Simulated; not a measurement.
# O_i (4-fold void) in ThSiO4 (I4_1/amd): charge-transition levels and formation energies

Aim: at which Fermi levels does O_i (4-fold void) in ThSiO4 (I4_1/amd) change its charge? The model is a cell of 48 host atoms with 1 O put in.

Program: an electronic-structure code. Level of theory: place-levels on PBEsol runs: charge-transition levels and formation energies with image-charge correction and potential alignment at the atomic sites. Results are calculated unless marked as measured.

**1. The structure**

The cell holds 49 atoms: 8 Th, 8 Si and 33 O. Its edges and angles: a = 9.515 Å, b = 9.515 Å, c = 10.083 Å, α = 58.0°, β = 58.0°, γ = 64.0°. It derives from ThSiO4 (space group I4_1/amd). Nearest the centre at fractional (0.537, 0.588, 0.713): O49 at 0.00 Å, O26 at 2.00 Å, O35 at 2.00 Å, O18 at 2.01 Å, O39 at 2.01 Å, Th3 at 2.41 Å, Th6 at 2.41 Å, O47 at 2.88 Å.

The host's dielectric constants go in as inputs: (3.70, 3.70, 3.93) for the electrons alone, (13.47, 13.47, 11.97) with the ions, from a response run on this crystal (DFPT, PBEsol) at that run's own cell.

The cell's shortest repeat is 9.5 Å.

**2. What was run first**

A transition level is the Fermi level at which two charge states cost the same, so each charge needs its own total energy, at its own relaxed structure.

Random displacements of about 0.05 Å break the site symmetry at the start, so that the relaxation can reach a distorted minimum if there is one. Forces are taken at one point at (¼, ¼, ¼). The cell holds 2 electrons more than the neutral one, with a uniform background that keeps it neutral on the whole.

The sampling was tested on the host first: at the k-points planned (1x1x1 shifted 0.25 0.25 0.25) its energy lies -0.001 eV an atom from the dense-mesh value, under the bound of 0.02 eV set for this test; that bounds the host's error, not the defect's.

One state's input; the others differ in charge, spin, start and seed, and in occupations where the table says so.

File qm2.relax/input.yaml:

```yaml
crystal:
  lattice:
    - [0.0, 7.12975487, 6.30160584]
    - [7.12975487, 0.0, 6.30160584]
    - [7.12975487, 7.12975487, 0.0]
  atoms:
    - { symbol: Th, position: [0.0, 0.0, 0.5] }
    - { symbol: Th, position: [0.25, 0.25, 0.75] }
    - { symbol: Th, position: [0.5, 0.5, 0.0] }
    - { symbol: Th, position: [0.75, 0.75, 0.25] }
    - { symbol: Th, position: [0.125, 0.625, 0.375] }
    - { symbol: Th, position: [0.375, 0.875, 0.625] }
    - { symbol: Th, position: [0.625, 0.125, 0.875] }
    - { symbol: Th, position: [0.875, 0.375, 0.125] }
    - { symbol: Si, position: [0.0, 0.0, 0.0] }
    - { symbol: Si, position: [0.25, 0.25, 0.25] }
    - { symbol: Si, position: [0.5, 0.5, 0.5] }
    - { symbol: Si, position: [0.75, 0.75, 0.75] }
    - { symbol: Si, position: [0.125, 0.625, 0.875] }
    - { symbol: Si, position: [0.375, 0.875, 0.125] }
    - { symbol: Si, position: [0.625, 0.125, 0.375] }
    - { symbol: Si, position: [0.875, 0.375, 0.625] }
    - { symbol: O, position: [0.24484005, 0.42207044, 0.25515995] }
    - { symbol: O, position: [0.49484005, 0.67207044, 0.50515995] }
    - { symbol: O, position: [0.74484005, 0.92207044, 0.75515995] }
    - { symbol: O, position: [0.99484005, 0.17207044, 0.00515995] }
    - { symbol: O, position: [0.11984005, 0.79707044, 0.70292956] }
    - { symbol: O, position: [0.36984005, 0.04707044, 0.95292956] }
    - { symbol: O, position: [0.61984005, 0.29707044, 0.20292956] }
    - { symbol: O, position: [0.86984005, 0.54707044, 0.45292956] }
    - { symbol: O, position: [0.04707044, 0.36984005, 0.63015995] }
    - { symbol: O, position: [0.29707044, 0.61984005, 0.88015995] }
    - { symbol: O, position: [0.54707044, 0.86984005, 0.13015995] }
    - { symbol: O, position: [0.79707044, 0.11984005, 0.38015995] }
    - { symbol: O, position: [0.17207044, 0.99484005, 0.82792956] }
    - { symbol: O, position: [0.42207044, 0.24484005, 0.07792956] }
    - { symbol: O, position: [0.67207044, 0.49484005, 0.32792956] }
    - { symbol: O, position: [0.92207044, 0.74484005, 0.57792956] }
    - { symbol: O, position: [0.07792956, 0.25515995, 0.24484005] }
    - { symbol: O, position: [0.32792956, 0.50515995, 0.49484005] }
    - { symbol: O, position: [0.57792956, 0.75515995, 0.74484005] }
    - { symbol: O, position: [0.82792956, 0.00515995, 0.99484005] }
    - { symbol: O, position: [0.20292956, 0.88015995, 0.29707044] }
    - { symbol: O, position: [0.45292956, 0.13015995, 0.54707044] }
    - { symbol: O, position: [0.70292956, 0.38015995, 0.79707044] }
    - { symbol: O, position: [0.95292956, 0.63015995, 0.04707044] }
    - { symbol: O, position: [0.13015995, 0.45292956, 0.86984005] }
    - { symbol: O, position: [0.38015995, 0.70292956, 0.11984005] }
    - { symbol: O, position: [0.63015995, 0.95292956, 0.36984005] }
    - { symbol: O, position: [0.88015995, 0.20292956, 0.61984005] }
    - { symbol: O, position: [0.00515995, 0.82792956, 0.17207044] }
    - { symbol: O, position: [0.25515995, 0.07792956, 0.42207044] }
    - { symbol: O, position: [0.50515995, 0.32792956, 0.67207044] }
    - { symbol: O, position: [0.75515995, 0.57792956, 0.92207044] }
  supercell: [1, 1, 1]
  defects: [{ interstitial: { symbol: O, position: [0.5367, 0.5883, 0.7133] } }]
total_charge: -2
basis:
  ecutwfc: 420
  xc_grid: 2
hamiltonian:
  xc: pbesol
kpoints:
  mp_grid: { grid: [1, 1, 1], shift: [0.25, 0.25, 0.25] }
scf:
  occupations: { method: fixed }
  max_iter: 60
output:
  forces: true
  charged_corrections: { epsilon: [3.7, 3.7, 3.93], static_epsilon: [13.47, 13.47, 11.97] }
relax:
  f_tol: 0.02
  max_steps: 80
  random_displacement: { amplitude: 0.05, seed: 3083 }
checkpoint:
  write: "../qm2.relax.run"
  compress: false
  write_wavefunctions: true
  write_every: 100000
```

Run with:

```
$ dft run input.yaml --threads 4 --pin off --max-ram 7536MiB --backend cpu --events-out ev --progress --plain --runs-dir out
```

The run of this state that the levels use, under PBEsol:

File qm2.point/input.yaml:

```yaml
crystal:
  checkpoint: "../qm2.relax.run"
  host: checkpoint
total_charge: -2
basis:
  ecutwfc: 420
  xc_grid: 2
hamiltonian:
  xc: pbesol
kpoints:
  mp_grid: { grid: [1, 1, 1], shift: [0.25, 0.25, 0.25] }
scf:
  occupations: { method: fixed }
  max_iter: 60
output:
  forces: true
  eigenvalues: true
  charged_corrections:
    epsilon: [3.7, 3.7, 3.93]
    static_epsilon: [13.47, 13.47, 11.97]
    defect_position: [0.5367, 0.5883, 0.7133]
  eigenstates: { localisation: true }
  populations: true
checkpoint:
  read: "../qm2.relax.run"
  write: "../qm2.point.run"
  compress: false
  write_wavefunctions: false
  write_every: 100000
```

Relaxations under PBEsol at one point at (¼, ¼, ¼); times on 4 threads of Arm Neoverse V1, shared host:

| charge | moment (μB) | occupations | outcome | steps | largest displacement against the far atoms (Å) | time |
| --- | --- | --- | --- | --- | --- | --- |
| −2 | 0 | fixed | converged | 9 | 0.62 | 52 s |
| −2 | 2 | fixed | converged | 13 | 1.44 | 2.6 min |
| −1 | 1 | fixed | converged | 15 | 1.43 | 3 min |
| 0 | 0 | fixed | converged | 12 | 1.18 | 85 s |
| 0 | 2 | fixed | converged | 16 | 0.56 | 3 min |
| +1 | 1 | fixed | converged | 16 | 1.11 | 4.5 min |

Single points under PBEsol at one point at (¼, ¼, ¼); times on 4 threads of Arm Neoverse V1, shared host:

| charge | moment (μB) | occupations | outcome | time |
| --- | --- | --- | --- | --- |
| −2 | 0 | fixed | converged | 6.6 s |
| −2 | 2 | fixed | converged | 21 s |
| −1 | 1 | fixed | converged | 22 s |
| 0 | 0 | fixed | converged | 7.1 s |
| 0 | 2 | fixed | converged | 21 s |
| +1 | 1 | fixed | converged | 20 s |

Distances (Å) from O49 to the nearest atoms after relaxation with PBEsol:

| charge | moment (μB) | 1. | 2. | 3. | 4. | 5. | 6. |
| --- | --- | --- | --- | --- | --- | --- | --- |
| −2 | 0 | Th 2.14 | Th 2.14 | O 2.46 | O 2.47 | O 2.49 | O 2.50 |
| −2 | 2 | Si 1.78 | O 1.98 | Th 2.49 | O 2.52 | Th 2.54 | O 2.57 |
| −1 | 1 | Si 1.78 | O 1.98 | Th 2.48 | O 2.53 | Th 2.54 | O 2.57 |
| 0 | 0 | O 1.49 | Si 2.33 | Th 2.39 | Th 2.41 | O 2.50 | O 2.70 |
| 0 | 2 | O 2.11 | O 2.14 | O 2.31 | Th 2.50 | Th 2.53 | O 2.63 |
| +1 | 1 | O 1.39 | Si 2.42 | O 2.45 | Th 2.47 | O 2.68 | Th 2.71 |

**3. Placing the levels, PBEsol**

A charged cell interacts with its images and the background, and its potential has another zero than the host's. place-levels removes the first by a point-charge model, screened by the static dielectric constant since the ions have relaxed around the charge, and the second by comparing potentials at atoms far from the defect.

The host is a run of the defect-free crystal in the same cutoffs, grids and k-points, so that basis and sampling errors cancel in part in the differences. Its band edges come from a run of the primitive cell that searches the zone for them. Chemical potentials are energies per atom of O (O2 molecule), run with the same functional and cutoff.

File levels.point.yaml:

```yaml
host:
  run: host.point.run
  levels_from: { run: edges.point.run }
states: [qm2.point.run, qm2_M2.point.run, qm1_M1.point.run, q0.point.run, q0_M2.point.run, qp1_M1.point.run]
geometry_from:
  qm2.point.run: qm2.relax.run
  qm2_M2.point.run: qm2_M2.relax.run
  qm1_M1.point.run: qm1_M1.relax.run
  q0.point.run: q0.relax.run
  q0_M2.point.run: q0_M2.relax.run
  qp1_M1.point.run: qp1_M1.relax.run
  host.point.run: host.relax.run
chemical_potentials:
  O:
    energy: -558.282649
    dataset: "<sha256 of the dataset>"
epsilon: [3.7, 3.7, 3.93]
static_epsilon: [13.47, 13.47, 11.97]
vertical:
  - { from: qm2_M2.point.run, to: qm2_M2.point_neutral.run }
  - { from: qm1_M1.point.run, to: qm1_M1.point_neutral.run }
  - { from: qp1_M1.point.run, to: qp1_M1.point_neutral.run }
```

Run with:

```
$ dft place-levels levels.point.yaml -- --threads 4 --pin off --max-ram 7536MiB
```

Numbers of over 12 decimals in the logs are rounded to 6 here.

What it wrote:

```text
[... repeated set-up lines and file paths are left out, and long positions are rounded to six places ...]
(+1/0) 0.030 eV above the valence edge, 4.951 eV under the conduction edge
(0/-1) 2.145 eV above the valence edge, 2.836 eV under the conduction edge
(-1/-2) 2.483 eV above the valence edge, 2.497 eV under the conduction edge
formation energy of charge +1: +1.453 eV with the Fermi level at the valence edge
formation energy of charge 0: +1.483 eV with the Fermi level at the valence edge
formation energy of charge -1: +3.628 eV with the Fermi level at the valence edge
formation energy of charge -2: +6.111 eV with the Fermi level at the valence edge
vertical -2 to 0: no energy, since no alignment is typed
  the change from vertical[0].from (qm2_M2.point.run) to vertical[0].to (qm2_M2.point_neutral.run): by its spins about the atoms it stands at 0.584 0.746 0.749, with an rms radius of about 2.8 Å (1.7 1.6 1.6 Å across the planes of the cell's vectors); [...]
vertical -1 to 0: no energy, since no alignment is typed
  the change from vertical[1].from (qm1_M1.point.run) to vertical[1].to (qm1_M1.point_neutral.run): by its spins about the atoms it stands at 0.581 0.751 0.745, with an rms radius of about 1.7 Å (1.0 1.0 1.0 Å across the planes of the cell's vectors); [...]
vertical +1 to 0: no energy, since no alignment is typed
  the change from vertical[2].from (qp1_M1.point.run) to vertical[2].to (qp1_M1.point_neutral.run): by its potential at epsilon [3.7, 3.7, 3.93] it stands at 0.533 0.638 0.545, with an rms radius of about 1.8 Å (1.3 0.7 1.0 Å across the planes of the cell's [...]
  edges by pbesol of host.levels_from (edges.point.run), its mesh sampled to repeats of 35.67 Å (the valence edge +0.127 eV and the conduction edge -0.109 eV from those of the host's own run), gap 4.981 eV; the host is sampled to repeats of 9.52 Å
  the defect's cells are sampled to repeats of 9.52 Å, like sampling
  charge +1: -128014.5332 eV with its correction of +0.269 eV, at epsilon [13.47, 13.47, 11.97], aligned at sites: +0.0824 eV, mean over 14 atomic sites at or beyond 4.76 Å from the defect at [0.5367, 0.5883, 0.7133], with +0.000000 for the charge's moments [...]
  charge 0: +0.000 eV for its dipole among its images, +0.024 omitted
  charge -1: -127997.0881 eV with its correction of +0.001 eV, at epsilon [13.47, 13.47, 11.97], aligned at sites: +0.1853 eV, mean over 14 atomic sites at or beyond 4.76 Å from the defect at [0.5367, 0.5883, 0.7133], with +0.000000 for the charge's moments [...]
  charge -2: -127986.9696 eV with its correction of +0.373 eV, at epsilon [13.47, 13.47, 11.97], aligned at sites: +0.1861 eV, mean over 14 atomic sites at or beyond 4.76 Å from the defect at [0.5367, 0.5883, 0.7133], with +0.000000 for the charge's moments [...]
  charge 0: states[4] (q0_M2.point.run) stands 1.720 eV higher, with a moment of 2.00 μB against 0.00
  charge -2: states[1] (qm2_M2.point.run) stands 2.733 eV higher, with a moment of 2.00 μB against 0.00
  of states[5] (qp1_M1.point.run): its alignment with the host at atomic sites is doubtful: the mean over the far sites moves by -0.0948 eV from their farther parts to their nearer, more than 0.05 eV. [...]
  of states[3] (q0.point.run): its displacements don't fall off away from the defect: farther atoms stand 0.045 Å off the host's places. [...]
  of states[2] (qm1_M1.point.run): its alignment with the host at atomic sites is doubtful: the mean over the far sites moves by -0.1299 eV from their farther parts to their nearer, more than 0.05 eV. [...]
  of states[0] (qm2.point.run): how wide its charge is, is not read beside other atoms or cores, and a band state would take no correction. [...]
  of states[4] (q0_M2.point.run): its displacements don't fall off away from the defect: farther atoms stand 0.043 Å off the host's places. [...]
  of states[1] (qm2_M2.point.run): it parts from the run at its places by a charge that spreads by about 1.7 Å along one vector (1.4 Å or more is wide), by the spins about the atoms, where the cell does not tell a trapped carrier from a band state. [...]
  of vertical[0].from (qm2_M2.point.run): its displacements don't fall off away from the defect: farther atoms stand 0.071 Å off the host's places. [...]
  of vertical[0].to (qm2_M2.point_neutral.run): its displacements don't fall off away from the defect: farther atoms stand 0.071 Å off the host's places. [...]
  of vertical[1].from (qm1_M1.point.run): its displacements don't fall off away from the defect: farther atoms stand 0.066 Å off the host's places. [...]
  of vertical[1].to (qm1_M1.point_neutral.run): its displacements don't fall off away from the defect: farther atoms stand 0.066 Å off the host's places. [...]
  of vertical[2].from (qp1_M1.point.run): its displacements don't fall off away from the defect: farther atoms stand 0.03 Å off the host's places. [...]
  of vertical[2].to (qp1_M1.point_neutral.run): its displacements don't fall off away from the defect: farther atoms stand 0.03 Å off the host's places. [...]
```

It took 0.52 s on 4 threads of Arm Neoverse V1, shared host.

Levels between the charges placed, in eV above the valence top:

|  | gap (eV) | (+1/0) | (0/−1) | (−1/−2) |
| --- | --- | --- | --- | --- |
| PBEsol | 4.98 | 0.03 | 2.15 | 2.48 |

Corrections by state:

| charge | moment (μB) | image terms and alignment (eV) | band filling (eV) | ε used | over the lowest of its charge, as the program ranks them, band filling apart (eV) |
| --- | --- | --- | --- | --- | --- |
| +1 | 1.0 | 0.269 | - | principal values (11.97, 13.47, 13.47) | 0.000 |
| 0 | 0.0 | 0.000 | - | - | 0.000 |
| −1 | 1.0 | 0.001 | - | principal values (11.97, 13.47, 13.47) | 0.000 |
| −2 | 0.0 | 0.373 | - | principal values (11.97, 13.47, 13.47) | 0.000 |
| 0 | 2.0 | 0.000 | - | - | 1.720 |
| −2 | 2.0 | -0.014 | - | principal values (11.97, 13.47, 13.47) | 2.733 |

The charged structures listed were also run neutral, and place-levels reads from each pair, by the potential or the spins, how wide the charge is by which they differ; that can be the carrier of either run.

| charge | rms radius (Å) | spread where it is widest against the cell (Å) | wide from (Å) | reading |
| --- | --- | --- | --- | --- |
| +1 | 1.8 | 1.30 | 1.36 | narrow |
| −1 | 1.7 | 1.02 | 1.36 | narrow |

The neutral runs of these pairs need not share the spin of the lowest neutral state, and very wide values only mean spread over the cell.

From the program's caveats on the states, each cut to its opening words:

- charge +1 (1 μB): its alignment with the host at atomic sites is doubtful: the mean over the far sites moves by -0.0948 eV from their farther parts to their nearer, more than [...]
- charge +1 (1 μB): its displacements don't fall off away from the defect: farther atoms stand 0.03 Å off the host's places
- charge 0: its displacements don't fall off away from the defect: farther atoms stand 0.045 Å off the host's places
- charge −1 (1 μB): its alignment with the host at atomic sites is doubtful: the mean over the far sites moves by -0.1299 eV from their farther parts to their nearer, more than [...]
- charge −1 (1 μB): its displacements don't fall off away from the defect: farther atoms stand 0.066 Å off the host's places
- charge −1 (1 μB): flagged: stability check not made
- charge −2: how wide its charge is, is not read beside other atoms or cores, and a band state would take no correction
- charge −2: its alignment with the host at atomic sites is doubtful: the mean over the far sites moves by -0.1111 eV from their farther parts to their nearer, more than [...]
- charge −2: its displacements don't fall off away from the defect: farther atoms stand 0.068 Å off the host's places
- charge 0 (2 μB): its displacements don't fall off away from the defect: farther atoms stand 0.043 Å off the host's places
- charge −2 (2 μB): it parts from the run at its places by a charge that spreads by about 1.7 Å along one vector (1.4 Å or more is wide), by the spins about the atoms, where the [...]
- charge −2 (2 μB): its displacements don't fall off away from the defect: farther atoms stand 0.071 Å off the host's places
- charge −2 (2 μB): its moments are held at its close (magnetization.spin_locking), by a field of 1.341 eV a Bohr magneton, and its energy and levels are of the state that this [...]

Chemical potentials of the elements' reference phases, run alike. Formation energy by charge state (elemental references; gap 4.98 eV):

| charge | at valence top (eV) | at conduction bottom (eV) | correction included (eV) |
| --- | --- | --- | --- |
| +1 | 1.45 | 6.43 | 0.27 |
| 0 | 1.48 | 1.48 | 0.00 |
| −1 | 3.63 | -1.35 | 0.00 |
| −2 | 6.11 | -3.85 | 0.37 |

```json
{"Fermi level (eV)": "0.00", "lowest formation energy (eV)": "1.45"}
{"Fermi level (eV)": "0.45", "lowest formation energy (eV)": "1.48"}
{"Fermi level (eV)": "0.90", "lowest formation energy (eV)": "1.48"}
{"Fermi level (eV)": "1.36", "lowest formation energy (eV)": "1.48"}
{"Fermi level (eV)": "1.81", "lowest formation energy (eV)": "1.48"}
{"Fermi level (eV)": "2.26", "lowest formation energy (eV)": "1.37"}
{"Fermi level (eV)": "2.72", "lowest formation energy (eV)": "0.67"}
{"Fermi level (eV)": "3.17", "lowest formation energy (eV)": "-0.23"}
{"Fermi level (eV)": "3.62", "lowest formation energy (eV)": "-1.14"}
{"Fermi level (eV)": "4.08", "lowest formation energy (eV)": "-2.04"}
{"Fermi level (eV)": "4.53", "lowest formation energy (eV)": "-2.95"}
{"Fermi level (eV)": "4.98", "lowest formation energy (eV)": "-3.85"}
```

**4. Summary of results**

| Quantity | Value |
| --- | --- |
| gap of the host | 4.98 eV (PBEsol) |
| level (plus 1/0) | 0.03 eV above the valence top |
| level (0/minus 1) | 2.15 eV above the valence top |
| level (minus 1/minus 2) | 2.48 eV above the valence top |
| lowest of the charges placed, just above the valence top (0.02 eV) | +1 |
| lowest of the charges placed, just below the conduction bottom (0.02 eV) | −2 |
| lowest formation energy at mid-gap of the charges run, elemental references | 1.13 eV |

**Reading.** Of the charges placed (−2, −1, 0 and +1), the lowest changes at 0.03 eV (+1/0), 2.15 eV (0/−1) and 2.48 eV (−1/−2) above the valence top, in a gap of 4.98 eV. (+1/0) lies nearer to a band edge than the share of the finite-size correction in it (0.27 eV), and that correction holds for a localised charge alone. (+1/0) lies 0.03 eV from a band edge, less than the doubt on such levels. Charges above +1 and below −2 were not placed, so these runs say nothing of levels that involve them. States placed: +1 at 1 μB; 0 at 0 μB and 2 μB; −1 at 1 μB; −2 at 0 μB and 2 μB. Other spin states or structures, where not listed, weren't placed. At charge −2, −1, 0 and +1 the atom put in ends up to 1.4 Å from its starting place, so the name tells the start alone and the levels can join different sites. The program doubts the alignment of potentials for at least one state, a sign that the cell is small. Keep in mind: one k-point off the zone centre stands for the whole zone; PBEsol makes the gap too small and tends to spread out bound carriers; where a gas molecule sets a chemical potential or the host's formation energy, its binding is uncorrected; spin–orbit coupling, which can matter with heavy atoms, is left out.

[Logs are printed without paths, hosts, clocks, repeated set-up lines and the standing remarks that a program may print on its own settings, such as how far it seeks lower states.]

[Hosts, paths, dates, database ids (printed as entryN), source tags and the programs' standing remarks are cut or masked in the printed files.]

[Where a table of states has a column of steps, it counts the stored structures, which are thinned; the runs took as many ionic steps or more.]

[A defect's name tells the site on which it was built; relaxed atoms can leave that site.]

[For some hosts the program warned that the k-mesh of the response run may be too coarse for force constants and the static dielectric constant; such warnings are not shown here.]
